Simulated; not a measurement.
# TiTeO (model structure) sheet: optical absorption, part 2 of 2

A sheet has no bulk dielectric constant, so the results for TiTeO (model structure) are given per area. The structure is a model built here, which may or may not match a known phase.

DFT, PBE, plane-wave PAW, default files, scalar-relativistic, independent-particle optical response without local fields.

So far: Starting point; Relaxation.

**3. Ground state and bands**

First the ground state: is it a metal or has it a gap?

This step: DFT, PBE, plane-wave PAW, default files, scalar-relativistic, ground state.

Contents of input.yaml:

```yaml
crystal:
  lattice:
    - [3.3288833723, -5.8e-09, 0.0]
    - [-1.6644416811, 2.8828975696, 0.0]
    - [0.0, 0.0, 29.4321353335]
  atoms:
    - { symbol: Te, position: [0.6666666667, 0.3333333333, 0.3741138732] }
    - { symbol: Ti, position: [0.0, 0.0, 0.3051702956] }
    - { symbol: O, position: [0.3333333333, 0.6666666667, 0.2832641303] }
  periodic: [true, true, false]
kpoints:
  mp_grid: { grid: [9, 9, 1] }
  band_path:
    path:
      - [0.0, 0.0, 0.0]
      - [0.5, 0.0, 0.0]
      - [0.33333333, 0.33333333, 0.0]
      - [0.0, 0.0, 0.0]
    npoints: 20
scf:
  occupations: { method: fermi_dirac, width: 0.05 }
  n_extra_bands: 7
hamiltonian:
  xc: pbe
  pseudopotentials: { kind: paw }
output:
  forces: true
  stress: true
  populations: true
  write_bands: true
  write_density: true
  write_potential: true
  elf: true
  volumetric_format: npy
```

Command:

```console
$ dft run input.yaml --threads 4 --pin off --max-ram 8192MiB --backend cpu --events-out ev --progress --plain --runs-dir out
```

Numbers of over 12 decimals in the logs are rounded to 6 here.

The log of the run:

```text
[...]
Crystal: 3 atoms, lattice volume = 282.455 Å³
Basis set: ecut = 420 eV, 5607 PW (Γ), exchange–correlation on 48×48×400 points (8 copies of the dense FFT grid, shifted against one another)
Bands: 24, of which v1, the nominal top of the filled ones, is band 17 counted from 1 (16 counted from 0)
Symmetry: 6 space group operations
[...]
k-points: 12 of 81 (time reversal used)
[...]
SCF iter   1: F=—  HF=-10049.647728 eV  |F-HF|=—  |Δ(HF+E_count)|=         —  Δρ=3.04e-3  dr2=9.74e-2  ethr=1.77e-3  ⟨swp⟩=14.2  Hψ=2227  notcnv=0
[...]
SCF iter   8: F=-10049.646612 eV  HF=-10049.646612 eV  |F-HF|=1.41e-8  |Δ(HF+E_count)|=   5.43e-7  Δρ=5.44e-6  dr2=7.91e-8  ethr=2.94e-10  ⟨swp⟩=20.8  Hψ=3137  notcnv=0
SCF 1 converged in 8 iterations: F = -10049.646612 eV  dr2 = 7.91e-8
[...]
NSCF: frozen V_eff on 61 k-points
WARN: The output density's exchange-correlation potential varies sharply where the density is thin. Do not read a vacuum level from v_tot or v_xc, or from such a field of the output density. On a cell that repeats whose density bears no net charge and no dipole along the vacuum's axis use v_es (v_loc + v_h of the components); under efield.dipole_correction with no amplitude use v_es + v_field, which holds any externa [...]
SCF converged after 8 iterations
Free energy (F): -10049.646612 eV
[...]
Internal energy: -10049.629091 eV  (E = F + TS)
E sigma→0 (E₀):  -10049.637851 eV
Entropy (-TS):   -0.017521 eV (-5.840 meV/atom)
Fermi energy:    -3.793566 eV
[...]
--- Forces (eV/Å), atoms counted from 1 ---
  atom   1  Te     0.00000000     0.00000000    -0.00132158
  atom   2  Ti     0.00000000     0.00000000     0.00228778
  atom   3  O     -0.00000000     0.00000000    -0.00085204
  max |Σ_I F_I| component: 1.14e-4 eV/Å
--- 2D stress c σ (N/m, compression-positive) ---
        0.028486       0.000000       0.000000
        0.000000       0.028486       0.000000
        0.000000       0.000000       0.000000
  P = ½ c Tr σ = 0.0285 N/m
--- Band table (eV; the first three rows and the last of 12) ---
  k-point 0: bands = [... 13 lower, -9.6313, -7.4945, -3.6308, -3.6308, -2.8030, -2.2335, -2.2335, -1.4720, ... 3 higher]
  k-point 1: bands = [... 13 lower, -9.4481, -7.2967, -4.1238, -3.8485, -3.1774, -2.2102, -2.1813, -1.2871, ... 3 higher]
  k-point 2: bands = [... 13 lower, -9.1934, -6.8952, -5.9171, -4.2669, -3.4128, -2.4232, -2.2448, -1.5130, ... 3 higher]
  k-point 11: bands = [... 13 lower, -9.4094, -8.3035, -7.4526, -6.6490, -3.7096, -3.0474, -2.9228, -1.9068, ... 3 higher]
  the weakly bound empty levels are not read free of the cell's end (no_gap_told)
--- Löwdin populations: 3 sites ---
  site symbol       q [e]
     0     Te     16.0681
     1     Ti     11.0602
     2      O      6.7163
  spilling = 0.004571 (of n_electrons = 34.000000)
```

The job ended after 7.2 s (4 threads of Intel Xeon Platinum 8259CL at 2.50GHz (Skylake/Cascade Lake), shared host; peak memory 0.71 GiB; 26 s of CPU time).

Numbers from this step:

* free energy: -10049.6466 eV
* Fermi energy: -3.794 eV
* electrons: 34
* symmetry operations: 6
* gap on the path: 0 eV

There are states at the Fermi level within the smearing, so the occupations stay smeared and the carriers get a Drude term.

Electronic bands along the path, in eV, zero at the Fermi level; # counts the bands kept:

```csv
point,#4,#5,#6,#7,#8,#9,#10,#11
Γ,-5.84,-3.70,0.16,0.16,0.99,1.56,1.56,2.32
halfway,-5.34,-3.06,-2.58,-0.57,0.34,1.27,1.50,2.22
M,-5.29,-4.55,-2.73,-1.03,0.49,0.64,1.13,2.33
halfway,-5.31,-4.56,-2.86,-2.31,0.24,0.55,1.33,1.86
K,-5.62,-4.51,-3.66,-2.85,0.08,0.75,0.87,1.89
halfway,-5.19,-3.23,-2.67,-1.27,0.38,0.74,1.67,2.20
Γ,-5.84,-3.70,0.16,0.16,0.99,1.56,1.56,2.32
```

Valence density in the ca plane at fractional y = 0.000, with atoms of Ti within 0.2 Å of it. It is the smooth field of the valence electrons, not physical close to the nuclei.

Ten steps, logarithmic in the rise over the least value, from '0' (0.00 × 1e0 e/Å³) to '9' (9.65 × 1e0 e/Å³), each cell a mean:
```
00000000000000001589962221110000000000000000
00000000000000001367642222210000000000000000
00000000000000001233322333321000000000000000
00000000000000012332222344321000000000000000
00000000000000012332222344321000000000000000
00000000000000012232222333321000000000000000
00000000000000001245432233211000000000000000
00000000000000001478852222110000000000000000
00000000000000001699962221110000000000000000
```
Atoms in or near the plane, at fractional coordinates: Ti at (0.31, 0.00).

ELF in the ca plane at fractional y = 0.000, with atoms of Ti within 0.2 Å of it. It is the smooth field of the valence electrons, not physical close to the nuclei.

Ten even steps from '0' (0.00) to '9' (0.69), each cell a mean:
```
00000000000000000584761233210000000000000000
00000000000000000267733666542100000000000000
00000000000000123321127887886420000000000000
00000000000001257863248877899731000000000000
00000000000001258874248777899741000000000000
00000000000000245542137877898521000000000000
00000000000000011234325777764210000000000000
00000000000000000487852454321000000000000000
00000000000000000661561222100000000000000000
```
Atoms in or near the plane, at fractional coordinates: Ti at (0.31, 0.00).

**4. Spectrum**

With the density converged, the vertical transitions are summed over the zone.

This step: DFT, PBE, plane-wave PAW, default files, scalar-relativistic, independent-particle optical response without local fields.

input.yaml, the sections that differ from step 3:

```yaml
kpoints:
  mp_grid: { grid: [12, 12, 1] }
scf:
  occupations: { method: fermi_dirac, width: 0.05 }
output:
  optics:
    e_range: [0, 20]
    de: 0.05
    sigma: 0.05
    drude_damping: 0.03
    nscf_kmesh: { grid: [21, 21, 1] }
    bands: { spectra_wanted_up_to: 20 }
# crystal, hamiltonian: as in step 3
```

The log of the run:

```text
[...]
Crystal: 3 atoms, lattice volume = 282.455 Å³
Basis set: ecut = 420 eV, 5607 PW (Γ)
Bands: 21, of which v1, the nominal top of the filled ones, is band 17 counted from 1 (16 counted from 0)
Symmetry: 6 space group operations
[...]
k-points: 19 of 144 (time reversal used)
[...]
SCF iter   1: F=—  HF=-10049.648528 eV  |F-HF|=—  |Δ(HF+E_count)|=         —  Δρ=2.99e-3  dr2=9.35e-2  ethr=1.77e-3  ⟨swp⟩=12.8  Hψ=2927  notcnv=0
[...]
SCF iter  11: F=-10049.647305 eV  HF=-10049.647305 eV  |F-HF|=4.55e-11  |Δ(HF+E_count)|=  9.09e-11  Δρ=4.97e-8  dr2=8.28e-12  ethr=1.00e-12  ⟨swp⟩=6.2  Hψ=1354  notcnv=0
SCF 1 converged in 11 iterations: F = -10049.647305 eV  dr2 = 8.28e-12
[...]
WARN: output.optics: on 10 of the rows wanted, those up to 20.000 eV, the energy-loss function is not bounded in the bands left out, and is left empty along some axis. In full: what the bands over the 115 summed would add to eps1, eps2 and the energy-loss function is held between a lower and an upper bound (6 Lanczos steps). eps1, eps2 and their loss function (loss_summed_bands) are given on every row as the summed b [...]
SCF converged after 11 iterations
Free energy (F): -10049.647305 eV
[...]
Internal energy: -10049.629209 eV  (E = F + TS)
E sigma→0 (E₀):  -10049.638257 eV
Entropy (-TS):   -0.018095 eV (-6.032 meV/atom)
Fermi energy:    -3.789873 eV
[...]
--- Band table (eV; the first three rows and the last of 19) ---
  k-point 0: bands = [... 13 lower, -9.6327, -7.4972, -3.6330, -3.6330, -2.8060, -2.2361, -2.2361, -1.4714]
  k-point 1: bands = [... 13 lower, -9.5070, -7.3815, -3.8729, -3.7634, -3.0598, -2.2352, -2.1986, -1.3396]
  k-point 2: bands = [... 13 lower, -9.3249, -7.0985, -4.9304, -4.0565, -3.3257, -2.2417, -2.1856, -1.3517]
  k-point 18: bands = [... 13 lower, -9.4101, -8.3078, -7.4551, -6.6518, -3.7103, -3.0506, -2.9252, -1.9068]
  the weakly bound empty levels are not read free of the cell's end (no_gap_told)
```

The job ended after 2.1 min (4 threads; peak memory 1.9 GiB; 8.3 min of CPU time).

Read-outs, printed or worked out from the files:

| Item | Value |
| --- | --- |
| strongest absorbance peak | 1.859 eV |
| peak absorbance | 20.21 % |
| bands summed | 115 |
| spectra valid up to | 27.83 eV |
| program's estimate of the k-sum error in Im epsilon | 0.12 % |
| electrons in the f-sum | 23.49 |

The absorbance of the free sheet, E ∥ x or y has structure finer than the step of the table below, so its rows give means over 0.5 eV, whole bins alone (the curve runs from 0.3 to 20 eV). Peaks (eV: height): 0.75: 14.1, 1.85: 20.2, 2.95: 14.0, 3.70: 12.2, 4.80: 15.0, 6.70: 13.6, 7.60: 18.9.

Absorbance of the free sheet, E ∥ x or y against photon energy; means over each step:

photon energy (eV), absorbance of the free sheet, E ∥ x or y (%) and a bar from the least value:
```
      1.0        9.2 ################
      1.5        7.3 ###########
      2.0       12.8 ########################
      2.5        5.9 ########
      3.0        9.7 #################
      3.5        8.8 ###############
      4.0        6.9 ###########
      4.5        6.3 #########
      5.0       10.5 ###################
      5.5        9.6 #################
      6.0        6.5 ##########
      6.5        8.0 #############
      7.0       10.9 ####################
      7.5       15.6 ##############################
      8.0       14.7 ############################
      8.5        9.7 #################
      9.0        6.6 ##########
      9.5        5.2 #######
     10.0        5.3 #######
     10.5        4.8 ######
     11.0        4.7 ######
     11.5        4.8 ######
     12.0        4.7 ######
     12.5        4.4 #####
     13.0        4.0 ####
     13.5        3.9 ####
     14.0        3.7 ###
     14.5        3.9 ####
     15.0        3.3 ###
     15.5        3.0 ##
     16.0        3.1 ##
     16.5        2.9 ##
     17.0        2.7 #
     17.5        2.4 #
     18.0        2.2 
     18.5        2.3 
     19.0        2.2 
     19.5        2.6 #
```

The Im polarisability per area, E ∥ x or y has structure finer than the step of the table below, so its rows give means over 0.5 eV, whole bins alone (the curve runs from 0.3 to 20 eV). Peaks (eV: height): 0.75: 34.6, 1.85: 21.8, 2.95: 8.71, 4.80: 5.81.

Im polarisability per area, E ∥ x or y against photon energy; means over each step:

```csv
photon energy (eV),"Im polarisability per area, E ∥ x or y (Å)"
1.0,17.4
1.5,8.13
2.0,12.4
2.5,3.95
3.0,5.80
3.5,4.32
4.0,2.98
4.5,2.36
5.0,3.75
5.5,3.03
6.0,1.83
6.5,2.12
7.0,2.76
7.5,3.90
8.0,3.42
8.5,2.02
9.0,1.24
9.5,0.920
10.0,0.889
10.5,0.752
11.0,0.707
11.5,0.693
12.0,0.648
12.5,0.583
13.0,0.506
13.5,0.479
14.0,0.431
14.5,0.438
15.0,0.356
15.5,0.314
16.0,0.314
16.5,0.281
17.0,0.253
17.5,0.222
18.0,0.200
18.5,0.196
19.0,0.182
19.5,0.218
```

Re polarisability per area, E ∥ x or y against photon energy:

photon energy (eV), Re polarisability per area, E ∥ x or y (Å) and a bar from the least value:
```
      0.5       14.5 ##############################
      1.0       -3.9 #####
      1.5        6.4 ###################
      2.0       -7.4 
      2.5       -0.7 #########
      3.0       -2.2 #######
      3.5       -0.4 ##########
      4.0       -1.5 ########
      4.5        1.3 ############
      5.0       -0.2 ##########
      5.5       -0.9 #########
      6.0       -0.7 #########
      6.5        0.8 ###########
      7.0        1.0 ############
      7.5        0.5 ###########
      8.0       -2.0 #######
      8.5       -2.6 #######
      9.0       -1.7 ########
      9.5       -1.5 ########
     10.0       -1.2 #########
     10.5       -1.1 #########
     11.0       -0.9 #########
     11.5       -0.8 #########
     12.0       -0.9 #########
     12.5       -0.9 #########
     13.0       -0.7 #########
     13.5       -0.7 #########
     14.0       -0.6 #########
     14.5       -0.6 #########
     15.0       -0.6 #########
     15.5       -0.6 #########
     16.0       -0.5 #########
     16.5       -0.5 ##########
     17.0       -0.5 ##########
     17.5       -0.4 ##########
     18.0       -0.4 ##########
     18.5       -0.4 ##########
     19.0       -0.3 ##########
     19.5       -0.3 ##########
     20.0       -0.3 ##########
```

**5. Results**

```json
{"gap on the path": "0 eV", "strongest absorbance peak": "1.86 eV", "peak absorbance": "20.2 %"}
```

In words: At this level (PBE, independent particles) the TiTeO sheet is metallic or nearly so and absorbs 7.1 % of green light at normal incidence. In the base run the highest peak of the absorbance, the carriers’ rise at the lowest energies apart, is 20.2 % of normally incident light, at 1.86 eV (E ∥ x, up to 20 eV). The carriers' damping of 0.03 eV is typed, not computed; it shapes the response at the lowest energies. The run has no spin polarisation; magnetic order or correlation, untested here, could change the spectrum. Spin-orbit coupling is left out although heavy atoms are present. In the base run the cell is 29.4 Å high, and the in-plane polarisability is (ε − 1) times that height over 4π; a run in another cell uses its own height. Bands touch or overlap by little at this level, so the carriers are few and their weight hangs on smearing, mesh and functional. The Fermi-Dirac width of 0.05 eV acts as an electron temperature of 580 K in the carriers' term.

[Logs are printed without paths, hosts, clocks, repeated set-up lines and the standing remarks that a program may print on its own settings, such as how far it seeks lower states.]

[Hosts, paths, dates, database ids (printed as entryN), source tags and the programs' standing remarks are cut or masked in the printed files.]
